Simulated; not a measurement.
# Si_Mg in MgO (Fm-3m), charge +1

How does the lattice of MgO (Fm-3m) respond to Si_Mg at charge +1, and which states lie at the filling edge? The model is a cell of 54 host atoms with 1 Mg taken out and 1 Si put in.

Program: an electronic-structure code. Level of theory: plane-wave PAW DFT, r2SCAN; relaxation and single points of a defect supercell at fixed charge in a uniform background. Results are calculated unless marked as measured.

## 1. The starting structure

The cell holds 54 atoms: 26 Mg, 27 O and 1 Si. Cell: a = 8.925 Å, b = 8.925 Å, c = 8.925 Å, α = 60.0°, β = 60.0°, γ = 60.0°. It derives from MgO (space group Fm-3m). Nearest the centre at fractional (0.667, 0.667, 0.333): Si51 at 0.00 Å, O28 at 2.10 Å, O44 at 2.10 Å, O32 at 2.10 Å, O34 at 2.10 Å, O46 at 2.10 Å, O50 at 2.10 Å, Mg9 at 2.98 Å. The cell carries charge +1.

Screening for the image-charge correction: ε∞ = 3.24, ε0 = 10.37, from a response run on this crystal (DFPT, PBEsol) at that run's own cell.

The cell's shortest repeat is 8.9 Å.

The total moment is held at 1 μB.

## 2. Geometry, r2SCAN

Random displacements of about 0.05 Å break the site symmetry at the start, so that the relaxation can reach a distorted minimum if there is one. Forces are taken at one point at (¼, ¼, ¼). The cell holds 1 electron fewer than the neutral one, with a uniform background that keeps it neutral on the whole. The electron count is odd, so at least one spin is unpaired; this run locks the moment at 1 μB.

The input, qp1_M1.relax/input.yaml:

```yaml
crystal:
  lattice:
    - [0.0, 6.31124291, 6.31124291]
    - [6.31124291, 0.0, 6.31124291]
    - [6.31124291, 6.31124291, 0.0]
  atoms:
    - { symbol: Mg, position: [0.0, 0.0, 0.0] }
    - { symbol: O, position: [0.16666667, 0.16666667, 0.16666667] }
    - { symbol: Mg, position: [0.0, 0.0, 0.33333333] }
    - { symbol: O, position: [0.16666667, 0.16666667, 0.5] }
    - { symbol: Mg, position: [0.0, 0.0, 0.66666667] }
    - { symbol: O, position: [0.16666667, 0.16666667, 0.83333333] }
    - { symbol: Mg, position: [0.0, 0.33333333, 0.0] }
    - { symbol: O, position: [0.16666667, 0.5, 0.16666667] }
    - { symbol: Mg, position: [0.0, 0.33333333, 0.33333333] }
    - { symbol: O, position: [0.16666667, 0.5, 0.5] }
    - { symbol: Mg, position: [0.0, 0.33333333, 0.66666667] }
    - { symbol: O, position: [0.16666667, 0.5, 0.83333333] }
    - { symbol: Mg, position: [0.0, 0.66666667, 0.0] }
    - { symbol: O, position: [0.16666667, 0.83333333, 0.16666667] }
    - { symbol: Mg, position: [0.0, 0.66666667, 0.33333333] }
    - { symbol: O, position: [0.16666667, 0.83333333, 0.5] }
    - { symbol: Mg, position: [0.0, 0.66666667, 0.66666667] }
    - { symbol: O, position: [0.16666667, 0.83333333, 0.83333333] }
    - { symbol: Mg, position: [0.33333333, 0.0, 0.0] }
    - { symbol: O, position: [0.5, 0.16666667, 0.16666667] }
    - { symbol: Mg, position: [0.33333333, 0.0, 0.33333333] }
    - { symbol: O, position: [0.5, 0.16666667, 0.5] }
    - { symbol: Mg, position: [0.33333333, 0.0, 0.66666667] }
    - { symbol: O, position: [0.5, 0.16666667, 0.83333333] }
    - { symbol: Mg, position: [0.33333333, 0.33333333, 0.0] }
    - { symbol: O, position: [0.5, 0.5, 0.16666667] }
    - { symbol: Mg, position: [0.33333333, 0.33333333, 0.33333333] }
    - { symbol: O, position: [0.5, 0.5, 0.5] }
    - { symbol: Mg, position: [0.33333333, 0.33333333, 0.66666667] }
    - { symbol: O, position: [0.5, 0.5, 0.83333333] }
    - { symbol: Mg, position: [0.33333333, 0.66666667, 0.0] }
    - { symbol: O, position: [0.5, 0.83333333, 0.16666667] }
    - { symbol: Mg, position: [0.33333333, 0.66666667, 0.33333333] }
    - { symbol: O, position: [0.5, 0.83333333, 0.5] }
    - { symbol: Mg, position: [0.33333333, 0.66666667, 0.66666667] }
    - { symbol: O, position: [0.5, 0.83333333, 0.83333333] }
    - { symbol: Mg, position: [0.66666667, 0.0, 0.0] }
    - { symbol: O, position: [0.83333333, 0.16666667, 0.16666667] }
    - { symbol: Mg, position: [0.66666667, 0.0, 0.33333333] }
    - { symbol: O, position: [0.83333333, 0.16666667, 0.5] }
    - { symbol: Mg, position: [0.66666667, 0.0, 0.66666667] }
    - { symbol: O, position: [0.83333333, 0.16666667, 0.83333333] }
    - { symbol: Mg, position: [0.66666667, 0.33333333, 0.0] }
    - { symbol: O, position: [0.83333333, 0.5, 0.16666667] }
    - { symbol: Mg, position: [0.66666667, 0.33333333, 0.33333333] }
    - { symbol: O, position: [0.83333333, 0.5, 0.5] }
    - { symbol: Mg, position: [0.66666667, 0.33333333, 0.66666667] }
    - { symbol: O, position: [0.83333333, 0.5, 0.83333333] }
    - { symbol: Mg, position: [0.66666667, 0.66666667, 0.0] }
    - { symbol: O, position: [0.83333333, 0.83333333, 0.16666667] }
    - { symbol: Si, position: [0.66666667, 0.66666667, 0.33333333] }
    - { symbol: O, position: [0.83333333, 0.83333333, 0.5] }
    - { symbol: Mg, position: [0.66666667, 0.66666667, 0.66666667] }
    - { symbol: O, position: [0.83333333, 0.83333333, 0.83333333] }
  host:
    repeats: [3, 3, 3]
    atoms:
      - { symbol: Mg, position: [0.0, 0.0, 0.0] }
      - { symbol: O, position: [0.5, 0.5, 0.5] }
total_charge: 1
basis:
  ecutwfc: 500
  xc_grid: 2
hamiltonian:
  xc: r2scan
  pseudopotentials: { kind: paw, paw: { folder: soft_1 } }
kpoints:
  mp_grid: { grid: [1, 1, 1], shift: [0.25, 0.25, 0.25] }
magnetization:
  spin_polarized: true
  initial_magnetization: 1
  spin_locking: { lock_magnetization: hard }
scf:
  occupations: { method: fixed }
  max_iter: 100
output:
  forces: true
  charged_corrections:
    epsilon: 3.24
    static_epsilon: 10.37
    defect_position: [0.666667, 0.666667, 0.333333]
relax:
  f_tol: 0.02
  max_steps: 80
  random_displacement: { amplitude: 0.05, seed: 536 }
checkpoint:
  write: "../qp1_M1.relax.run"
  compress: false
  write_wavefunctions: true
  write_every: 100000
```

Launch:

```console
dft run input.yaml --threads 4 --pin off --max-ram 7536MiB --backend cpu --events-out ev --progress --plain --runs-dir out
```

Numbers of over 12 decimals in the logs are rounded to 6 here.

What it wrote:

```text
[... repeated set-up lines and file paths are left out, and long positions are rounded to six places ...]
Warning: This run holds its total moment fixed (magnetization.spin_locking.lock_magnetization: hard) and mixes its density by anderson or broyden (scf.mixing.algorithm, typed or taken by auto). [...]
Engine: dft, aarch64-unknown-linux-gnu
Pseudopotentials: kind: paw
Pseudopotential: Mg, paw, valence charge 10, recommended cutoff 500 eV (meta_gga), soft_1/Mg.paw
Pseudopotential: O, paw, valence charge 6, recommended cutoff 500 eV (meta_gga), soft_1/O.paw
Pseudopotential: Si, paw, valence charge 4, recommended cutoff 500 eV (meta_gga), soft_1/Si.paw
Functional definition: r2SCAN
  parameter k0 = 0.174
  parameter k1 = 0.065
  parameter a1 = 4.9479
  exchange = r2scan_x(k0 = k0, k1 = k1, a1 = a1)
  correlation = r2scan_c
Crystal: 54 atoms, lattice volume = 502.776 Å³
Basis set: ecut = 500 eV, 12675 PW (Γ), exchange–correlation on 144×144×144 points (8 copies of the dense FFT grid, shifted against one another)
Bands: 267, of which v1, the nominal top of the filled ones, is band 213 counted from 1 (212 counted from 0)
Symmetry: 1 space group operations
k-points: 1
Non-local potential: Mg, projectors of the file, l = 0: 3, l = 1: 2, l = 2: 1
Non-local potential: O, projectors of the file, l = 0: 2, l = 1: 2, l = 2: 1
Non-local potential: Si, projectors of the file, l = 0: 2, l = 1: 2, l = 2: 1
PAW form: soft (Blöchl's): semilocal exchange-correlation on the pseudo side does not see the compensation charge
PAW frozen core: Mg, regenerated for the run's functional (the file was generated under x = pbe(κ = 0.804, μ = 0.219515), c = pbe(β = 0.066725))
PAW frozen core: O, regenerated for the run's functional (the file was generated under x = pbe(κ = 0.804, μ = 0.219515), c = pbe(β = 0.066725))
PAW frozen core: Si, regenerated for the run's functional (the file was generated under x = pbe(κ = 0.804, μ = 0.219515), c = pbe(β = 0.066725))
PAW one-centre angular grid: Mg, 302 points (default); XC on 224 Gauss nodes
PAW one-centre angular grid: O, 302 points (default); XC on 160 Gauss nodes
PAW one-centre angular grid: Si, 302 points (default); XC on 160 Gauss nodes
Initial density: superposition of atomic densities (chi_scale 0.1, normalization cell, long waves kept (reshape's long-wave potential 0.18 eV rms))
Starting moments: Σ|m| = 1 μB on 54 of 54 sites
Initial wavefunctions: pseudopotential atomic-orbital guess
Functional: x = r2scan, c = r2scan; τ floored in thin density (d = 2e-4 eV/Å³)
SCF iter   1: F=—  HF=-66163.212693 eV  |F-HF|=—  |Δ(HF+E_count)|=         —  Δρ=4.56e-2 (↑4.12e-2 ↓4.56e-2)  dr2=3.02e1  dr2_τ=5.02e-1  dr2_m=3.68e-2  M=1.000 μB ∫|m|=1.001 μB  β_m=1.20  ethr=3.10e-3  ⟨swp⟩=5.0  Hψ=1532  notcnv=0  defer=104
preconditioner: auto → Resta (q_TF=auto, 2.653 Å⁻¹)  ε∞=3.0  [insulator: Δε(μ)=1.562 eV  Ē_g=17.107 eV  n_scr=168 (ndim 8)  ℏωp=24.4 eV  f_vac=0.000  ε∞_Penn≈3.0]
spin=Collinear: Resta preconditioning applied to the charge; magnetization (m = ρ↑ − ρ↓) channel mixes plain (no charge-response kernel on spin).
SCF iter   2: F=—  HF=-66166.409009 eV  |F-HF|=—  |Δ(HF+E_count)|=    3.20e0  Δρ=3.00e-2 (↑3.00e-2 ↓2.97e-2)  dr2=1.29e1  dr2_τ=8.91e-2  dr2_m=2.08e-2  M=1.000 μB ∫|m|=1.071 μB  β_m=1.20  ethr=3.10e-3  ⟨swp⟩=3.0  Hψ=1000  notcnv=0  defer=102  κ⁻¹=1.0e0(r=1)
SCF iter   3: F=—  HF=-66169.225084 eV  |F-HF|=—  |Δ(HF+E_count)|=    2.82e0  Δρ=1.21e-2 (↑1.13e-2 ↓1.21e-2)  dr2=1.77e0  dr2_τ=2.95e-2  dr2_m=1.81e-2  M=1.000 μB ∫|m|=1.210 μB  β_m=1.20  ethr=3.02e-3  ⟨swp⟩=2.5  Hψ=918  notcnv=0  defer=100  κ⁻¹=7.8e-2(r=2)
SCF iter   4: F=—  HF=-66170.547805 eV  |F-HF|=—  |Δ(HF+E_count)|=    1.32e0  Δρ=5.02e-3 (↑4.96e-3 ↓5.02e-3)  dr2=2.92e-1  dr2_τ=5.47e-3  dr2_m=3.10e-3  M=1.000 μB ∫|m|=1.134 μB  β_m=1.20  ethr=4.16e-4  ⟨swp⟩=3.0  Hψ=950  notcnv=0  defer=105  κ⁻¹=1.3e-2(r=3)
SCF iter   5: F=—  HF=-66170.712369 eV  |F-HF|=—  |Δ(HF+E_count)|=   1.65e-1  Δρ=2.53e-3 (↑2.53e-3 ↓2.33e-3)  dr2=8.10e-2  dr2_τ=1.16e-3  dr2_m=7.38e-4  M=1.000 μB ∫|m|=1.121 μB  β_m=1.20  ethr=6.86e-5  ⟨swp⟩=2.5  Hψ=603  notcnv=0  defer=105  κ⁻¹=3.9e-3(r=4)
SCF iter   6: F=—  HF=-66170.746618 eV  |F-HF|=—  |Δ(HF+E_count)|=   3.42e-2  Δρ=6.99e-4 (↑6.19e-4 ↓6.99e-4)  dr2=4.59e-3  dr2_τ=9.13e-5  dr2_m=1.89e-4  M=1.000 μB ∫|m|=1.124 μB  β_m=1.20  ethr=1.91e-5  ⟨swp⟩=3.0  Hψ=866  notcnv=0  defer=105  κ⁻¹=6.3e-4(r=5)
SCF iter   7: F=—  HF=-66170.750957 eV  |F-HF|=—  |Δ(HF+E_count)|=   4.34e-3  Δρ=4.13e-4 (↑4.13e-4 ↓3.98e-4)  dr2=1.27e-3  dr2_τ=4.03e-5  dr2_m=7.61e-6  M=1.000 μB ∫|m|=1.126 μB  β_m=1.20  ethr=1.08e-6  ⟨swp⟩=2.0  Hψ=755  notcnv=0  defer=105  κ⁻¹=7.2e-5(r=6)
SCF iter   8: F=—  HF=-66170.753737 eV  |F-HF|=—  |Δ(HF+E_count)|=   2.78e-3  Δρ=1.86e-4 (↑1.80e-4 ↓1.86e-4)  dr2=3.07e-4  dr2_τ=9.10e-6  dr2_m=1.50e-6  M=1.000 μB ∫|m|=1.125 μB  β_m=1.20  ethr=3.00e-7  ⟨swp⟩=2.0  Hψ=863  notcnv=0  defer=105  κ⁻¹=1.0e-5(r=7)
SCF iter   9: F=—  HF=-66170.754444 eV  |F-HF|=—  |Δ(HF+E_count)|=   7.07e-4  Δρ=6.13e-5 (↑6.13e-5 ↓5.99e-5)  dr2=5.37e-5  dr2_τ=9.83e-7  dr2_m=6.37e-7  M=1.000 μB ∫|m|=1.125 μB  β_m=1.20  ethr=7.23e-8  ⟨swp⟩=2.0  Hψ=860  notcnv=0  defer=105  κ⁻¹=2.8e-6(r=8)
SCF iter  10: F=—  HF=-66170.754500 eV  |F-HF|=—  |Δ(HF+E_count)|=   5.59e-5  Δρ=2.10e-5 (↑2.06e-5 ↓2.10e-5)  dr2=4.76e-6  dr2_τ=7.80e-8  dr2_m=1.04e-7  M=1.000 μB ∫|m|=1.125 μB  β_m=1.20  ethr=2.35e-9  ⟨swp⟩=2.0  Hψ=1606  notcnv=0  κ⁻¹=5.9e-7(r=8)
SCF iter  11: F=-66170.754502 eV  HF=-66170.754502 eV  |F-HF|=2.34e-7  |Δ(HF+E_count)|=   2.13e-6  Δρ=1.27e-5 (↑1.26e-5 ↓1.27e-5)  dr2=1.31e-6  dr2_τ=3.06e-8  dr2_m=1.09e-8  M=1.000 μB ∫|m|=1.125 μB  ethr=1.12e-9  ⟨swp⟩=3.0  Hψ=1121  notcnv=0
SCF 1 converged in 11 iterations: F = -66170.754502 eV  dr2 = 1.31e-6
  greatest PAW one-centre occupation: 1.000 electrons in one spin orbital (limit 2), on the Mg atom at site 42 (counted from 0), in its partial waves of l = 0
relax step   1: F+E_penalty+E_count = -66170.75450208 eV  Δ(F+E_penalty+E_count) = +0.000e0 eV  max|allowed force component| = 1.479e0 eV/Å  Δτ_max = 0.0000 Å  (11 SCF iters, dr2 threshold 1.00e-5 eV, accepted)
[... the SCF cycles and remarks between the steps are left out from here to the last step ...]
relax step   2: F+E_penalty+E_count = -66171.56957587 eV  Δ(F+E_penalty+E_count) = -8.151e-1 eV  max|allowed force component| = 8.772e-1 eV/Å  Δτ_max = 0.0588 Å  (7 SCF iters, dr2 threshold 1.00e-4 eV, accepted)
[...]
SCF iter   2: F=—  HF=-66172.367426 eV  |F-HF|=—  |Δ(HF+E_count)|=   1.08e-4  Δρ=1.48e-4 (↑1.48e-4 ↓1.47e-4)  dr2=3.56e-4  dr2_τ=4.86e-6  dr2_m=4.58e-7  M=1.000 μB ∫|m|=1.110 μB  β_m=1.20  ethr=1.60e-7  ⟨swp⟩=2.0  Hψ=788  notcnv=0  defer=105  κ⁻¹=1.0e0(r=1)
SCF iter   3: F=—  HF=-66172.367427 eV  |F-HF|=—  |Δ(HF+E_count)|=   1.19e-6  Δρ=8.98e-5 (↑8.58e-5 ↓8.98e-5)  dr2=1.20e-4  dr2_τ=1.78e-6  dr2_m=2.45e-7  M=1.000 μB ∫|m|=1.111 μB  β_m=1.20  ethr=8.37e-8  ⟨swp⟩=2.0  Hψ=597  notcnv=0  defer=100  κ⁻¹=6.1e-2(r=2)
SCF iter   4: F=—  HF=-66172.367438 eV  |F-HF|=—  |Δ(HF+E_count)|=   1.07e-5  Δρ=3.52e-5 (↑3.45e-5 ↓3.52e-5)  dr2=1.73e-5  dr2_τ=2.57e-7  dr2_m=1.01e-7  M=1.000 μB ∫|m|=1.111 μB  β_m=1.20  ethr=2.82e-8  ⟨swp⟩=2.0  Hψ=832  notcnv=0  defer=100  κ⁻¹=5.1e-3(r=3)
SCF iter   5: F=—  HF=-66172.368010 eV  |F-HF|=—  |Δ(HF+E_count)|=   5.72e-4  Δρ=1.17e-5 (↑1.17e-5 ↓1.10e-5)  dr2=1.77e-6  dr2_τ=2.70e-8  dr2_m=4.47e-8  M=1.000 μB ∫|m|=1.111 μB  β_m=1.20  ethr=4.08e-9  ⟨swp⟩=2.0  Hψ=783  notcnv=0  defer=100  κ⁻¹=7.8e-4(r=4)
SCF iter   6: F=—  HF=-66172.368011 eV  |F-HF|=—  |Δ(HF+E_count)|=   5.22e-7  Δρ=7.98e-6 (↑6.98e-6 ↓7.98e-6)  dr2=6.67e-7  dr2_τ=1.10e-8  dr2_m=6.41e-9  M=1.000 μB ∫|m|=1.111 μB  β_m=1.20  ethr=4.16e-10  ⟨swp⟩=2.0  Hψ=587  notcnv=0  defer=100  κ⁻¹=2.1e-4(r=5)
SCF iter   7: F=—  HF=-66172.368011 eV  |F-HF|=—  |Δ(HF+E_count)|=   2.15e-7  Δρ=3.51e-6 (↑3.51e-6 ↓2.97e-6)  dr2=1.00e-7  dr2_τ=2.68e-9  dr2_m=2.97e-9  M=1.000 μB ∫|m|=1.111 μB  β_m=1.20  ethr=2.35e-11  ⟨swp⟩=2.0  Hψ=1618  notcnv=0  κ⁻¹=4.4e-5(r=6)
SCF iter   8: F=-66172.368011 eV  HF=-66172.368011 eV  |F-HF|=1.12e-8  |Δ(HF+E_count)|=   5.59e-8  Δρ=1.02e-6 (↑9.82e-7 ↓1.02e-6)  dr2=1.06e-8  dr2_τ=2.64e-10  dr2_m=2.80e-10  M=1.000 μB ∫|m|=1.111 μB  ethr=2.35e-11  ⟨swp⟩=3.0  Hψ=1381  notcnv=0
SCF 11 converged in 8 iterations: F = -66172.368011 eV  dr2 = 1.06e-8
relax step  11: F+E_penalty+E_count = -66172.36801080 eV  Δ(F+E_penalty+E_count) = -5.522e-4 eV  max|allowed force component| = 5.082e-3 eV/Å  Δτ_max = 0.0070 Å  (8 SCF iters, accepted)
NSCF: frozen V_eff on 1 k-points
the band table was solved once a step of the walk had ended and its energy, with any forces and stress, was formed, with the checks that follow a solve (2256 applications of the Hamiltonian). They found nothing against the state; [...]
iter 1 solved again at ethr=2.51e-12 eV; its pass at ethr=3.10e-3 eV (dr2=1.07e-8 eV) is discarded
SCF iter   1: F=—  HF=-66172.368011 eV  |F-HF|=—  |Δ(HF+E_count)|=         —  Δρ=1.02e-6 (↑9.82e-7 ↓1.02e-6)  dr2=1.06e-8  dr2_τ=2.64e-10  dr2_m=2.81e-10  M=1.000 μB ∫|m|=1.111 μB  β_m=1.20  ethr=2.51e-12  ⟨swp⟩=3.0  Hψ=1913  notcnv=0
SCF iter   2: F=-66172.368011 eV  HF=-66172.368011 eV  |F-HF|=6.08e-9  |Δ(HF+E_count)|=   6.58e-9  Δρ=7.18e-7 (↑7.18e-7 ↓7.11e-7)  dr2=5.66e-9  dr2_τ=1.37e-10  dr2_m=1.76e-11  M=1.000 μB ∫|m|=1.111 μB  ethr=2.50e-12  ⟨swp⟩=2.5  Hψ=965  notcnv=0
SCF 12 converged in 2 iterations: F = -66172.368011 eV  dr2 = 5.66e-9
NSCF: frozen V_eff on 1 k-points
the band table was solved once a step of the walk had ended and its energy, with any forces and stress, was formed, with the checks that follow a solve (1556 applications of the Hamiltonian). They found nothing against the state; [...]
SCF converged after 2 iterations
Stability not checked: this state was not tested for a lower state beside it, because the mixer in use, unlike msr1, does not test its closes by its own steps (another_mixer; see scf.mixing.algorithm and scf.lower_state_search)
Magnetization: 1.0000 μB (213.0000 up, 212.0000 down)
Absolute magnetization: 1.1088 μB (∫|ρ↑−ρ↓|, with the PAW one-centre terms)
Spin contamination: 0.0044 ħ² per cell (⟨S²⟩ above its minimum at these occupations)
Per-site moments (μB) at R_I (Å): [(0.00398555, 0.838376), (0.000420816, 0.867291), (9.748605996597118e-5, 0.866756), [... 51 left out ...]
Free energy (F): -66172.368011 eV
Harris-Foulkes:  -66172.368011 eV  (|F-HF|=6.08e-9)
Internal energy: -66172.368011 eV  (E = F + TS)
E sigma→0 (E₀):  -66172.368011 eV
Fermi energy:    11.475783 (↑ 11.475783, ↓ 7.743144) eV
--- Per-component energies (eV) ---
  E_band       = -8100.614760
  E_kinetic    = 6566.840922
  E_local      = -44826.202675  (includes V_loc(G=0)·N_el)
  E_nonlocal   = 6484.559482
  E_hartree    = 15000.231311
  E_xc         = -2683.753094
  E_vxc        = -3841.926112  (∫ρ·V_xc dr)
  E_paw        = -12882.917675  (= ΣΔE_a)
  E_vpaw       = -2729.098236  (= ΣTr[D̂ρ^β])
  E_aug_tail   = 0.007363  (compensation charges beyond the density's cutoff)
  E_vtau       = 244.741604  (kinetic-family band-sum trace: ∫τ·v_τ [+ j·A + Jᵃ·Aᵃ] dr)
  E_ewald      = -33829.513389
  E_core_change = -1.620253  (= ΣΔE_core)
  E_smearing   = -0.000000  (= −TS)
  E_closure    = -0.000000  (closes the sum)
  E_deformation_potential = 18.355184  (in the stress; not in F)
  Σ components = -66172.368011   (vs F -66172.368011, Δ=0.00e0)
--- Forces (eV/Å), atoms counted from 1 ---
  atom   1  Mg    -0.00031583    -0.00044822     0.00102460
  atom   2  O     -0.00009637    -0.00046025     0.00033958
  [... 25 atoms left out ...]
  atom  28  O      0.00257571     0.00186054     0.00018642
  [... 3 atoms left out ...]
  atom  32  O      0.00130183     0.00020834     0.00179276
  [... 1 atom left out ...]
  atom  34  O      0.00169877    -0.00085275    -0.00145873
  atom  35  Mg     0.00004047    -0.00084365    -0.00075447
  [... 8 atoms left out ...]
  atom  44  O      0.00168481     0.00000830     0.00086218
  [... 1 atom left out ...]
  atom  46  O     -0.00156641     0.00043242    -0.00089874
  atom  47  Mg    -0.00062841    -0.00054757    -0.00146019
  [... 2 atoms left out ...]
  atom  50  O     -0.00241516    -0.00156579     0.00058550
  atom  51  Si    -0.00131618    -0.00125295    -0.00209546
  [... 1 atom left out ...]
  atom  53  Mg     0.00267952     0.00231742    -0.00186225
  [... 1 atom left out ...]
  max |Σ_I F_I| component: 2.47e-2 eV/Å
--- Charged-cell corrections in eV (Makov–Payne, q = +1.000 e, ε = 10.370) ---
  F (periodic)     = -66172.368011  (uncorrected; the corrections below are reported, never added to it)
  E_corr1          = +0.252188  (monopole, q²α_M/2εL)
  F Makov-Payne    = -66172.115823  (F + E_corr1; no measured alignment; for a localised charge, not one spread in a band: unchecked)
  no potential alignment in this run, which stands beside a crystal: run the host's input off dft write-host-input, and read the two finished runs by dft place-levels (neither reads a slab, a wire or a sheet, whose cell leaves a vacuum)
--- Band table (eV) ---
  k-point 0 ↑: bands = ["-67.4213", "-67.4188", "-67.4186", "-67.2693", [... 259 left out ...] "21.0856", "21.2554", "21.2555", "21.2581"]
  k-point 0 ↓: bands = ["-67.4200", "-67.4175", "-67.4173", "-67.2689", [... 259 left out ...] "21.1245", "21.2891", "21.2990", "21.2991"]
--- Relaxed structure (11 steps of the walk, 10 accepted, 0 SCFs on fresh bases) ---
  F+E_penalty+E_count = -66172.36801080 eV   max|allowed force component| = 5.082e-3 eV/Å
  atoms:
    - { symbol: Mg, position: [0.001096, 0.001635, -0.001803] }
    - { symbol: O, position: [0.166237, 0.166786, 0.166141] }
    [... 25 atoms left out ...]
    - { symbol: O, position: [0.514652, 0.515177, 0.479499] }
    [... 3 atoms left out ...]
    - { symbol: O, position: [0.514643, 0.813141, 0.181558] }
    [... 1 atom left out ...]
    - { symbol: O, position: [0.488777, 0.840612, 0.506972] }
    - { symbol: Mg, position: [0.329987, 0.672445, 0.668629] }
    [... 8 atoms left out ...]
    - { symbol: O, position: [0.812637, 0.515163, 0.181544] }
    [... 1 atom left out ...]
    - { symbol: O, position: [0.840108, 0.489287, 0.507023] }
    - { symbol: Mg, position: [0.671927, 0.330523, 0.668635] }
    [... 2 atoms left out ...]
    - { symbol: O, position: [0.840093, 0.840644, 0.155682] }
    - { symbol: Si, position: [0.653802, 0.654339, 0.320705] }
    [... 1 atom left out ...]
    - { symbol: Mg, position: [0.665838, 0.666366, 0.660449] }
    [... 1 atom left out ...]
```

Wall time 4.7 min (4 threads of Arm Neoverse V1, shared host); peak memory 2.4 GiB; 19 min of CPU time.

The steps of the relaxation:

| step | energy less that of the first step (eV) | largest force component (eV/Å) |
| --- | --- | --- |
| 1 | 0.0000 | 1.4788 |
| 2 | -0.8151 | 0.8772 |
| 3 | -1.2097 | 0.4873 |
| 4 | -1.2937 | 0.3935 |
| 5 | -1.3398 | 0.4014 |
| 6 | -1.3459 | 1.2674 |
| 7 | -1.5548 | 0.5077 |
| 8 | -1.5002 | 1.1289 |
| 9 | -1.5932 | 0.2828 |
| 10 | -1.6130 | 0.0507 |
| 11 | -1.6135 | 0.0051 |

Relaxation step 8 was tried and not accepted.

The atoms that moved most (Å, from the sites as typed, ahead of the random displacement, the mean shift of all atoms taken out):

| atom | dx | dy | dz | length |
| --- | --- | --- | --- | --- |
| Si51 | -0.154 | -0.154 | -0.154 | 0.268 |
| O28 | -0.031 | -0.031 | 0.193 | 0.198 |
| O32 | -0.030 | 0.193 | -0.030 | 0.198 |
| O44 | 0.193 | -0.030 | -0.030 | 0.197 |
| O46 | -0.020 | 0.093 | -0.020 | 0.098 |
| O50 | -0.020 | -0.020 | 0.093 | 0.098 |
| O34 | 0.093 | -0.020 | -0.020 | 0.097 |
| Mg33 | -0.002 | -0.065 | -0.065 | 0.092 |

The largest force component ends at 0.0051 eV/Å, within the tolerance of 0.02 eV/Å. The energy fell by 1.61 eV, counted from the randomly displaced start.

Neighbours of Si51 at the end:

| atom | distance (Å) |
| --- | --- |
| O32 | 1.765 |
| O28 | 1.765 |
| O44 | 1.765 |
| O34 | 2.359 |
| O50 | 2.359 |
| O46 | 2.359 |
| Mg49 | 2.853 |
| Mg45 | 2.853 |
| Mg33 | 2.853 |

(Continued in part 2 of 2.)

[Logs are printed without paths, hosts, clocks, repeated set-up lines and the standing remarks that a program may print on its own settings, such as how far it seeks lower states.]

[Hosts, paths, dates, database ids (printed as entryN), source tags and the programs' standing remarks are cut or masked in the printed files.]

[A defect's name tells the site on which it was built; relaxed atoms can leave that site.]

[For some hosts the program warned that the k-mesh of the response run may be too coarse for force constants and the static dielectric constant; such warnings are not shown here.]
